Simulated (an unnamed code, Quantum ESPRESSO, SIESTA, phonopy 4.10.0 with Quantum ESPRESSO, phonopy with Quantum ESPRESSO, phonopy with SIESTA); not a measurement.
# Li2O (Fm-3m once relaxed): what a setting does to phonons from forces

Wanted: convergence of finite-displacement phonons of Li2O (Fm-3m once relaxed).

Main program and level: Quantum ESPRESSO 7.5; DFT LDA, scalar-relativistic, plane waves, JTH PAW pseudopotentials (first level).

**1. Starting point**

Symmetry: R-3m, No. 166, trigonal system. The conventional cell has a = 3.624 Å, b = 3.624 Å, c = 7.970 Å, α = 90.00°, β = 90.00°, γ = 120.00°. Nearest to Li lie 4 O at 1.99 to 2.20 Å. Nearest to O lie 8 Li at 1.99 to 2.20 Å. Farther neighbours and most contacts between anions are not listed.

**2. A first look**

A cheap run with smearing and empty bands tells whether the crystal has a gap, which sets the smearing width and the k meshes later on.

This step: DFT LDA, scalar-relativistic, plane waves, PAW; PAW set soft_1 (unnamed code).

The input, input.yaml:

```yaml
crystal:
  lattice:
    - [1.812, 1.04615869, 2.65666667]
    - [-1.812, 1.04615869, 2.65666667]
    - [0.0, -2.09231738, 2.65666667]
  atoms:
    - { symbol: Li, position: [0.25, 0.25, 0.25] }
    - { symbol: Li, position: [0.75, 0.75, 0.75] }
    - { symbol: O, position: [0.0, 0.0, 0.0] }
kpoints:
  mp_grid: { grid: [6, 6, 6] }
hamiltonian:
  xc: lda
  pseudopotentials: { kind: paw, paw: { folder: soft_1 }, xc_functional: pbe }
scf:
  occupations: { method: gaussian, width: 0.1 }
output:
  forces: true
  stress: true
  eigenvalues: true
```

Started as:

```sh
> dft run input.yaml --threads 4 --pin off --max-ram 9216MiB --backend cpu --events-out ev --progress --plain --runs-dir out
```

Numbers of over 12 decimals in the logs are rounded to 6 here.

Output:

```text
Engine: dft, aarch64-unknown-linux-gnu
Pseudopotentials: kind: paw
Pseudopotential: Li, paw, valence charge 3, recommended cutoff 420 eV (normal), soft_1/Li.paw
Pseudopotential: O, paw, valence charge 6, recommended cutoff 420 eV (normal), soft_1/O.paw
Functional definition: SPW92
  exchange = slater_x
  correlation = pw_c
Crystal: 3 atoms, lattice volume = 30.216 Å³
Basis set: ecut = 420 eV, 597 PW (Γ)
Bands: 10, of which v1, the nominal top of the filled ones, is band 6 counted from 1 (5 counted from 0)
Symmetry: 12 space group operations
Space group: R-3m (ITA 166), of the structure as read, at distance tolerance 3.1e-5 Å
k-points: 32 of 216
Non-local potential: Li, projectors of the file, l = 0: 3, l = 1: 2, l = 2: 1
Non-local potential: O, projectors of the file, l = 0: 2, l = 1: 2, l = 2: 1
PAW form: soft (Blöchl's): semilocal exchange-correlation on the pseudo side does not see the compensation charge
[...]
Σ components = -961.436292   (vs F -961.436292, Δ=0.00e0)
--- Forces (eV/Å), atoms counted from 1 ---
  atom   1  Li    -0.00000000     0.00000000    -0.16654084
  atom   2  Li     0.00000000    -0.00000000     0.16654084
  atom   3  O      0.00000000    -0.00000000     0.00000000
  max |Σ_I F_I| component: 5.55e-17 eV/Å
--- Stress (GPa, compression-positive) ---
      -16.501519       0.000000      -0.000000
        0.000000     -16.501519       0.000000
       -0.000000       0.000000     -11.126073
  P = ⅓ Tr σ = -14.7097 GPa (-147.097 kbar)
--- Band table (eV; the first three rows and the last of 32) ---
  k-point 0: bands = ["-41.0167", "-40.8304", "-13.5144", "1.2554", "1.2554", "1.3842", "5.0583", "11.1975", "11.1975", "13.3593"]
  k-point 1: bands = ["-41.0028", "-40.8416", "-13.4740", "0.5195", "1.1925", "1.2725", "5.7801", "11.2011", "11.5326", "13.3859"]
  k-point 2: bands = ["-40.9660", "-40.8730", "-13.3889", "-0.6047", "1.0776", "1.0855", "7.2420", "10.5086", "11.9415", "13.1376"]
  k-point 31: bands = ["-40.9153", "-40.9136", "-13.2695", "-0.9942", "0.7336", "0.7336", "9.2578", "9.4911", "11.1632", "11.1632"]
[key lines of the parts left out:]
SCF converged after 6 iterations
Free energy (F): -961.436292 eV
Fermi energy:    3.221242 eV
```

Run time: 0.75 s. Hardware: 4 threads of Arm Neoverse V2, shared host; peak memory 0.25 GiB; 1.1 s of CPU time.

Worked out from the results:

```
pressure          : -14.71 GPa
gap on the k-mesh : 3.674 eV
volume per atom   : 10.07 Å³
```

A gap of 3.7 eV opens on this mesh, so the crystal is taken as an insulator; the start stands at -15 GPa.

**3. Relaxing the cell, Quantum ESPRESSO LDA**

A level has its own equilibrium cell, which is sought here; levels that aren't relaxed below take the first one's cell. Plane waves with JTH PAW potentials: the basis doesn't move with the atoms and converges with the cutoff.

This step: DFT LDA, scalar-relativistic, plane waves, JTH PAW pseudopotentials (Quantum ESPRESSO 7.5).

The input, relax.py:

```python
import os
import numpy as np
from ase.io import read, write
from ase.calculators.espresso import Espresso, EspressoProfile
from ase.constraints import FixSymmetry
from ase.optimize import BFGS
from ase.filters import FrechetCellFilter

def calculator(label):
    return Espresso(profile=EspressoProfile(command='mpirun -n 4 pw.x -nk 4', pseudo_dir=os.path.abspath('pseudo')), directory=label,
                    pseudopotentials={'Li': 'Li.upf', 'O': 'O.upf'}, kpts=(6, 6, 6),
                    input_data=dict(ecutwfc=68.0, ecutrho=340.0, occupations='smearing', smearing='gaussian', degauss=0.002, conv_thr=1e-10,
                                    mixing_beta=0.7, electron_maxstep=200, tprnfor=True, tstress=True))

atoms = read('POSCAR')
atoms.set_constraint(FixSymmetry(atoms, symprec=1e-3))
atoms.calc = calculator('relax')
opt = BFGS(FrechetCellFilter(atoms), trajectory='relax.traj')
if not opt.run(fmax=0.002, steps=80):
    raise RuntimeError('relaxation not converged')
print('cell', atoms.cell.cellpar().round(4), 'volume per atom', round(atoms.get_volume() / len(atoms), 4))
```

The input, POSCAR:

```
Li O 
 1.0000000000000000
     1.8120000000000001    1.0461586899999999    2.6566666699999999
    -1.8120000000000001    1.0461586899999999    2.6566666699999999
     0.0000000000000000   -2.0923173799999999    2.6566666699999999
 Li  O  
   2   1
Direct
  0.2500000000000000  0.2500000000000000  0.2500000000000000
  0.7500000000000000  0.7499999999999999  0.7499999999999999
  0.0000000000000000 -0.0000000000000000 -0.0000000000000000
```

Started as:

```sh
> python relax.py
```

Output:

```text
[banners, grids, parts of the stress and lines that vanish by symmetry left out]
[clock times left out]
Step          Energy          fmax
BFGS:    0     -960.923118        1.021479
BFGS:    1     -960.958959        0.990899
BFGS:    2     -961.291811        0.477220
BFGS:    3     -961.332825        0.508184
[...]
BFGS:   13     -961.384112        0.002497
BFGS:   14     -961.384114        0.000309
cell [ 3.1881  3.1881  3.1881 60.0005 60.0005 60.0005] volume per atom 7.6375
```

The steps of the relaxation:

| step | energy less that of the first step (eV) | largest force (eV/Å) | volume (Å³) |
| --- | --- | --- | --- |
| 1 | 0.0000 | 0.1514 | 30.22 |
| 2 | -0.0358 | 0.1269 | 29.83 |
| 3 | -0.3687 | 0.2508 | 25.03 |
| 4 | -0.4097 | 0.4576 | 22.61 |
| 5 | -0.4194 | 0.3638 | 22.99 |
| 6 | -0.4355 | 0.1733 | 23.24 |
| 7 | -0.4489 | 0.0399 | 23.11 |
| 8 | -0.4518 | 0.1218 | 22.87 |
| 9 | -0.4528 | 0.1267 | 22.76 |
| 10 | -0.4550 | 0.1052 | 22.59 |
| 11 | -0.4576 | 0.0570 | 22.55 |
| 12 | -0.4599 | 0.0013 | 22.67 |
| 13 | -0.4608 | 0.0099 | 22.84 |
| 14 | -0.4610 | 0.0025 | 22.91 |
| 15 | -0.4610 | 0.0003 | 22.91 |

| cell as run | before | after | change |
| --- | --- | --- | --- |
| a (Å) | 3.382 | 3.188 | -5.7 % |
| b (Å) | 3.382 | 3.188 | -5.7 % |
| c (Å) | 3.382 | 3.188 | -5.7 % |
| α (°) | 64.80 | 60.00 | -7.4 % |
| β (°) | 64.80 | 60.00 | -7.4 % |
| γ (°) | 64.80 | 60.00 | -7.4 % |
| volume (Å³/atom) | 10.07 | 7.64 | -24.2 % |

The relaxed structure:

```
CELL_PARAMETERS angstrom
1.59404 0.92032 2.60303
-1.59404 0.92032 2.60303
0.00000 -1.84064 2.60303
ATOMIC_POSITIONS crystal
Li 0.25000 0.25000 0.25000
Li 0.75000 0.75000 0.75000
O 0.00000 0.00000 0.00000
```

Worked out from the results:

```
volume per atom : 7.637 Å³
```

The symmetry went from R-3m to Fm-3m, so the modes below belong to that structure, in the cell as given. The cutoff is raised for this step, since the stress converges more slowly than the forces and a low one would shrink the cell.

**4. Forces on displaced atoms, Quantum ESPRESSO LDA (own cell)**

At the zone centre all cells move alike, so single atoms of the unit cell are moved, by 0.02 Å along the few directions that symmetry leaves unlike. A plane-wave run of another program serves as the yardstick of the series.

The input, forces.py:

```python
import os
import numpy as np
from ase.io import read, write
from ase.calculators.espresso import Espresso, EspressoProfile
from glob import glob

def calculator(label):
    return Espresso(profile=EspressoProfile(command='mpirun -n 4 pw.x -nk 4', pseudo_dir=os.path.abspath('pseudo')), directory=label,
                    pseudopotentials={'Li': 'Li.upf', 'O': 'O.upf'}, kpts=(6, 6, 6),
                    input_data=dict(ecutwfc=50.0, ecutrho=250.0, occupations='smearing', smearing='gaussian', degauss=0.002, conv_thr=1e-10,
                                    mixing_beta=0.7, electron_maxstep=200, tprnfor=True, tstress=False))

forces = []
for name in sorted(glob('POSCAR-*')):
    atoms = read(name, format='vasp')
    atoms.calc = calculator(name.replace('POSCAR', 'disp'))
    forces.append(atoms.get_forces())
    print(name, 'energy', round(atoms.get_potential_energy(), 6), 'eV  largest force', round(float(abs(forces[-1]).max()), 5), 'eV/A', flush=True)
np.save('forces.npy', np.array(forces))
```

The input, POSCAR:

```
Li O 
 1.0000000000000000
     1.5940364878462281    0.9203173953561046    2.6030506844009720
    -1.5940364878462279    0.9203173953561049    2.6030506844009720
     0.0000000000000000   -1.8406347907122094    2.6030506844009715
 Li  O  
   2   1
Direct
  0.2500000000000000  0.2500000000000000  0.2499999999999999
  0.7500000000000000  0.7500000000000000  0.7499999999999999
  0.0000000000000000 -0.0000000000000000 -0.0000000000000000
```

The input, displace.py:

```python
import phonopy
from phonopy.interface.calculator import read_crystal_structure, write_supercells_with_displacements

cell, info = read_crystal_structure('POSCAR', interface_mode='vasp')
ph = phonopy.Phonopy(cell, supercell_matrix=[1, 1, 1], primitive_matrix='P')
ph.generate_displacements(distance=0.02)
write_supercells_with_displacements('vasp', ph.supercell, ph.supercells_with_displacements)
ph.save('phonopy_disp.yaml')
print(len(ph.supercells_with_displacements), 'displaced supercells of', len(ph.supercell), 'atoms')
```

Started as:

```sh
> python displace.py
> python forces.py
```

Output:

```text
POSCAR-001 energy -961.350808 eV  largest force 0.08986 eV/A
POSCAR-002 energy -961.350662 eV  largest force 0.10336 eV/A
```

The largest force components lie between 0.090 and 0.10 eV/Å. The forces are taken at 50 Ry, well under the cutoff of the relaxation, so they carry a larger basis error.

**5. From forces to phonons, Quantum ESPRESSO LDA (own cell)**

Forces over shifts give the constants, symmetry fills in the rest, and the drift of the forces is removed so that the acoustic modes vanish at Γ.

The input, phonons.py:

```python
import numpy as np
import phonopy

ph = phonopy.load('phonopy_disp.yaml', produce_fc=False, is_nac=False)
f = np.load('forces.npy')
ph.forces = f - f.mean(axis=1, keepdims=True)
ph.produce_force_constants()
ph.symmetrize_force_constants()
ph.run_qpoints([[0, 0, 0]])
print('THz', np.round(ph.qpoints.frequencies[0], 3))
ph.set_irreps([0, 0, 0], degeneracy_tolerance=0.05)
ph.show_irreps()
```

Started as:

```sh
> python phonons.py
```

Output:

```text
THz [-0.     0.     0.    14.426 14.426 14.426 16.814 16.814 16.814]

-------------------------------
  Irreducible representations
-------------------------------
q-point: [0. 0. 0.]
Point group: m-3m
Point group at q-point: m-3m

Original rotation matrices:

     1         2         3         4         5         6
 --------  --------  --------  --------  --------  --------
  1  0  0  -1  0  0   0 -1  0   0  1  0   0  0  1   0  0 -1
  0  1  0   0 -1  0   0  0 -1   0  0  1  -1 -1 -1   1  1  1
  0  0  1   0  0 -1   1  1  1  -1 -1 -1   1  0  0  -1  0  0

     7         8         9        10        11        12
 --------  --------  --------  --------  --------  --------
  1  1  1  -1 -1 -1  -1 -1 -1   1  1  1  -1  0  0   1  0  0
 -1  0  0   1  0  0   0  0  1   0  0 -1   1  1  1  -1 -1 -1
  0 -1  0   0  1  0   0  1  0   0 -1  0   0  0 -1   0  0  1

    13        14        15        16        17        18
 --------  --------  --------  --------  --------  --------
  0  1  0   0 -1  0   0  0 -1   0  0  1   1  0  0  -1  0  0
  1  0  0  -1  0  0   0 -1  0   0  1  0  -1 -1 -1   1  1  1
 -1 -1 -1   1  1  1  -1  0  0   1  0  0   0  1  0   0 -1  0

    19        20        21        22        23        24
 --------  --------  --------  --------  --------  --------
  0 -1  0   0  1  0   0  0  1   0  0 -1   1  1  1  -1 -1 -1
 -1  0  0   1  0  0   0  1  0   0 -1  0   0  0 -1   0  0  1
  0  0 -1   0  0  1  -1 -1 -1   1  1  1  -1  0  0   1  0  0

    25        26        27        28        29        30
 --------  --------  --------  --------  --------  --------
 -1 -1 -1   1  1  1  -1  0  0   1  0  0   0  1  0   0 -1  0
  1  0  0  -1  0  0   0 -1  0   0  1  0   0  0  1   0  0 -1
  0  0  1   0  0 -1   1  1  1  -1 -1 -1   1  0  0  -1  0  0

    31        32        33        34        35        36
 --------  --------  --------  --------  --------  --------
  0  0 -1   0  0  1   1  0  0  -1  0  0   0 -1  0   0  1  0
[...]
37        38        39        40        41        42
 --------  --------  --------  --------  --------  --------
[...]
43        44        45        46        47        48
 --------  --------  --------  --------  --------  --------
[...]
Transformation matrix:

 0.000 -0.500 -0.500
 0.500  0.500  0.000
 0.500  0.000  0.500

Rotation matrices after transformation matrix:

     E         i        C4        S4       C4^2       sgh
 --------  --------  --------  --------  --------  --------
[...]
C4        S4       C4^2       sgh       C2        sgd
 --------  --------  --------  --------  --------  --------
[...]
C4^2       sgh       C2        sgd       C3        S6
 --------  --------  --------  --------  --------  --------
[...]
C2        sgd       C3        S6        C4        S4
 --------  --------  --------  --------  --------  --------
[...]
C3        S6        C2        sgd       C3        S6
 --------  --------  --------  --------  --------  --------
[...]
C4        S4        C3        S6        C4        S4
 --------  --------  --------  --------  --------  --------
[...]
0  1  0   0 -1  0   0  0  1   0  0 -1   0  0  1   0  0 -1
  1  0  0  -1  0  0   1  0  0  -1  0  0   0 -1  0   0  1  0

    C3        S6        C2        sgd       C3        S6
 --------  --------  --------  --------  --------  --------
  0 -1  0   0  1  0  -1  0  0   1  0  0   0 -1  0   0  1  0
  0  0  1   0  0 -1   0  0  1   0  0 -1   0  0 -1   0  0  1
 -1  0  0   1  0  0   0  1  0   0 -1  0   1  0  0  -1  0  0

    C2        sgd       C3        S6        C4        S4
 --------  --------  --------  --------  --------  --------
 -1  0  0   1  0  0   0  1  0   0 -1  0   1  0  0  -1  0  0
  0  0 -1   0  0  1   0  0 -1   0  0  1   0  0 -1   0  0  1
  0 -1  0   0  1  0  -1  0  0   1  0  0   0  1  0   0 -1  0

Character table:

  1 (  -0.000): T1u
    ( 3,   0.0) ( 3, 180.0) ( 1,   0.0) ( 1, 180.0) ( 1, 180.0) ( 1,   0.0)
    ( 1,   0.0) ( 1, 180.0) ( 1, 180.0) ( 1,   0.0) ( 1, 180.0) ( 1,   0.0)
    ( 1, 180.0) ( 1,   0.0) ( 1, 180.0) ( 1,   0.0) ( 0,   0.0) ( 0,   0.0)
    ( 1, 180.0) ( 1,   0.0) ( 0,   0.0) ( 0,   0.0) ( 1,   0.0) ( 1, 180.0)
    ( 0,   0.0) ( 0,   0.0) ( 1, 180.0) ( 1,   0.0) ( 0,   0.0) ( 0,   0.0)
    ( 1,   0.0) ( 1, 180.0) ( 0,   0.0) ( 0,   0.0) ( 1,   0.0) ( 1, 180.0)
    ( 0,   0.0) ( 0,   0.0) ( 1, 180.0) ( 1,   0.0) ( 0,   0.0) ( 0,   0.0)
    ( 1, 180.0) ( 1,   0.0) ( 0,   0.0) ( 0,   0.0) ( 1,   0.0) ( 1, 180.0)

  4 (  14.426): T1u
    ( 3,   0.0) ( 3, 180.0) ( 1,   0.0) ( 1, 180.0) ( 1, 180.0) ( 1,   0.0)
    ( 1,   0.0) ( 1, 180.0) ( 1, 180.0) ( 1,   0.0) ( 1, 180.0) ( 1,   0.0)
    ( 1, 180.0) ( 1,   0.0) ( 1, 180.0) ( 1,   0.0) ( 0,   0.0) ( 0,   0.0)
    ( 1, 180.0) ( 1,   0.0) ( 0,   0.0) ( 0,   0.0) ( 1,   0.0) ( 1, 180.0)
    ( 0,   0.0) ( 0,   0.0) ( 1, 180.0) ( 1,   0.0) ( 0,   0.0) ( 0,   0.0)
    ( 1,   0.0) ( 1, 180.0) ( 0,   0.0) ( 0,   0.0) ( 1,   0.0) ( 1, 180.0)
    ( 0,   0.0) ( 0,   0.0) ( 1, 180.0) ( 1,   0.0) ( 0,   0.0) ( 0,   0.0)
    ( 1, 180.0) ( 1,   0.0) ( 0,   0.0) ( 0,   0.0) ( 1,   0.0) ( 1, 180.0)

  7 (  16.814): T2g
    ( 3,   0.0) ( 3,   0.0) ( 1, 180.0) ( 1, 180.0) ( 1, 180.0) ( 1, 180.0)
    ( 1, 180.0) ( 1, 180.0) ( 1, 180.0) ( 1, 180.0) ( 1,   0.0) ( 1,   0.0)
    ( 1, 180.0) ( 1, 180.0) ( 1,   0.0) ( 1,   0.0) ( 0,   0.0) ( 0,   0.0)
    ( 1,   0.0) ( 1,   0.0) ( 0,   0.0) ( 0,   0.0) ( 1, 180.0) ( 1, 180.0)
    ( 0,   0.0) ( 0,   0.0) ( 1,   0.0) ( 1,   0.0) ( 0,   0.0) ( 0,   0.0)
    ( 1, 180.0) ( 1, 180.0) ( 0,   0.0) ( 0,   0.0) ( 1, 180.0) ( 1, 180.0)
    ( 0,   0.0) ( 0,   0.0) ( 1,   0.0) ( 1,   0.0) ( 0,   0.0) ( 0,   0.0)
    ( 1,   0.0) ( 1,   0.0) ( 0,   0.0) ( 0,   0.0) ( 1, 180.0) ( 1, 180.0)
```

Worked out from the results:

- highest optical zone-centre mode (no LO-TO term): 560.8 cm⁻¹
- lowest optical zone-centre mode: 481.2 cm⁻¹

No LO-TO term; unit eigenvectors of the mass-weighted matrix. The modes at Γ (shares of kinetic energy by element, %):

| mode | frequency (cm⁻¹) | symmetry | Li % | O % |
| --- | --- | --- | --- | --- |
| 1 | 0.0 | T1u | 46 | 54 |
| 2 | 0.0 | T1u | 46 | 54 |
| 3 | 0.0 | T1u | 46 | 54 |
| 4 | 481.2 | T1u | 54 | 46 |
| 5 | 481.2 | T1u | 54 | 46 |
| 6 | 481.2 | T1u | 54 | 46 |
| 7 | 560.8 | T2g | 100 | 0 |
| 8 | 560.8 | T2g | 100 | 0 |
| 9 | 560.8 | T2g | 100 | 0 |

Displacements in mode 4 (481.2 cm⁻¹), the largest set to 1:
```
Li1 -0.56 -1.00  0.99
Li2 -0.56 -1.00  0.99
O3   0.49  0.87 -0.86
```

Displacements in mode 9 (560.8 cm⁻¹), the largest set to 1:
```
Li1 -0.12 -0.02  1.00
Li2  0.12  0.02 -1.00
O3   0.00  0.00  0.00
```

The lowest optical mode at Γ lies at 481 cm⁻¹.

**6. Forces on displaced atoms, smearing 0.1 eV**

With a gap this wide the smearing should not matter, which the series tests. Strictly confined atomic orbitals (DZ) keep the basis small; forces then carry an error of the basis and a ripple from the real-space grid.

This step: DFT LDA, numerical atomic orbitals (DZ), PseudoDojo norm-conserving pseudopotentials converted to PSML (SIESTA 5.4.2).

The input, forces.py:

```python
import os
import numpy as np
from ase.io import read, write
from ase.units import Rydberg
from ase.calculators.siesta import Siesta
from ase.calculators.siesta.parameters import Species
from glob import glob

def calculator(label):
    return Siesta(label='siesta', directory=label, command='mpirun -n 4 siesta < PREFIX.fdf > PREFIX.out', xc='PW92', basis_set='DZ',
                  energy_shift=0.002 * Rydberg, mesh_cutoff=800 * Rydberg, spin='non-polarized', pseudo_path=os.path.abspath('pseudo'), symlink_pseudos=True,
                  species=[Species(symbol=e, basis_set='DZ', pseudopotential=e + '.psml') for e in ['Li', 'O']],
                  fdf_arguments={'kgrid.MonkhorstPack': ['8 0 0 0.0', '0 8 0 0.0', '0 0 8 0.0'], 'SCF.DM.Tolerance': 1e-6, 'MaxSCFIterations': 200, 'SCF.MustConverge': True,
                                 'ElectronicTemperature': '0.1 eV', 'SCF.Mixer.Weight': 0.2, 'SCF.Mixer.History': 8, 'Diag.ParallelOverK': True, 'PAO.Polarization.NonPerturbative': True,
                                 'Grid.CellSampling': ['0.5 0.5 0.0', '0.5 0.0 0.5', '0.0 0.5 0.5']})

forces = []
for name in sorted(glob('POSCAR-*')):
    atoms = read(name, format='vasp')
    atoms.calc = calculator(name.replace('POSCAR', 'disp'))
    forces.append(atoms.get_forces())
    print(name, 'energy', round(atoms.get_potential_energy(), 6), 'eV  largest force', round(float(abs(forces[-1]).max()), 5), 'eV/A', flush=True)
np.save('forces.npy', np.array(forces))
```

POSCAR is that of step 4.

displace.py is that of step 4.

Started as:

```sh
> python displace.py
> python forces.py
```

Output:

```text
POSCAR-001 energy -839.155646 eV  largest force 0.11154 eV/A
POSCAR-002 energy -839.15552 eV  largest force 0.12381 eV/A
```

The largest force components lie between 0.11 and 0.12 eV/Å.

(Continued in part 2 of 3.)

[Host names and launcher messages were left out of these logs when they were recorded.]

[Logs are printed without paths, hosts, clocks, repeated set-up lines and the standing remarks that a program may print on its own settings, such as how far it seeks lower states.]

[Hosts, paths, dates, database ids (printed as entryN), source tags and the programs' standing remarks are cut or masked in the printed files.]
